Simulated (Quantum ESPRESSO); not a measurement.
System: GaSb, space group F-43m.

```xyz
2
Lattice="-3.0233 0.0000 3.0233 0.0000 3.0233 3.0233 -3.0233 3.0233 0.0000" Properties=species:S:1:pos:R:3 pbc="T T T"
Ga    0.0000    0.0000    0.0000
Sb   -1.5117    1.5117    1.5117
```

Method: DFT LDA, scalar-relativistic, plane waves, GBRV ultrasoft pseudopotentials (Quantum ESPRESSO 7.5). Run with cutoff 50 Ry, 10×10×10 k-mesh, Marzari-Vanderbilt occupations, smearing width 0.02 Ry, acoustic sum rule “simple”.

Unit eigenvectors of the mass-weighted matrix after the sum rule; no LO-TO term.

The database entry behind the starting cell differs from later determinations by our own check (about 0.4 % long), so it need not match the best structure at ambient conditions.

Question: What does the calculation give for the vibrational modes at Γ?

2 atoms give 6 modes, of which three are translations at zero and 3 are optical. In the optical mode the centre of mass rests, so Ga takes the share M(Sb)/(M(Ga) + M(Sb)) = 64 % of the kinetic energy. The highest mode in this list at Γ, 222.1 cm⁻¹, has its largest share on Ga (64 % of the kinetic energy).

Modes at Γ, with each element's share of the kinetic energy:

```
mode  frequency (cm⁻¹)  symmetry  Ga %  Sb %
   1               0.0  acoustic    36    64
   2               0.0  acoustic    36    64
   3               0.0  acoustic    36    64
   4             222.1        T2    64    36
   5             222.1        T2    64    36
   6             222.1        T2    64    36
```

Displacements in mode 5 (222.1 cm⁻¹), the largest set to 1:
```
Ga1  0.00  0.00  1.00
Sb2  0.00  0.00 -0.57
```

Measured cost of this study's runs, whether or not they are used above (LDA, GaSb, 2 atoms, k-mesh 10×10×10, cutoff 50 Ry), on shared hosts:

| program | run | hardware | wall time |
| --- | --- | --- | --- |
| Quantum ESPRESSO's pw.x | SCF | 4 MPI ranks of Arm Neoverse N1 | 38 s |
| Quantum ESPRESSO's ph.x | phonons by linear response | 4 MPI ranks of Arm Neoverse N1 | 9.1 min |
| Quantum ESPRESSO's dynmat.x | zone-centre modes, IR and Raman | 1 thread of Arm Neoverse N1 | 0.48 s |

Each time is that of one step. Some steps read the files of earlier runs, which need not all be listed here.

[Host names and launcher messages were left out of these logs when they were recorded.]

[Logs are printed without paths, hosts, clocks, repeated set-up lines and the standing remarks that a program may print on its own settings, such as how far it seeks lower states.]

[Hosts, paths, dates, database ids (printed as entryN), source tags and the programs' standing remarks are cut or masked in the printed files.]
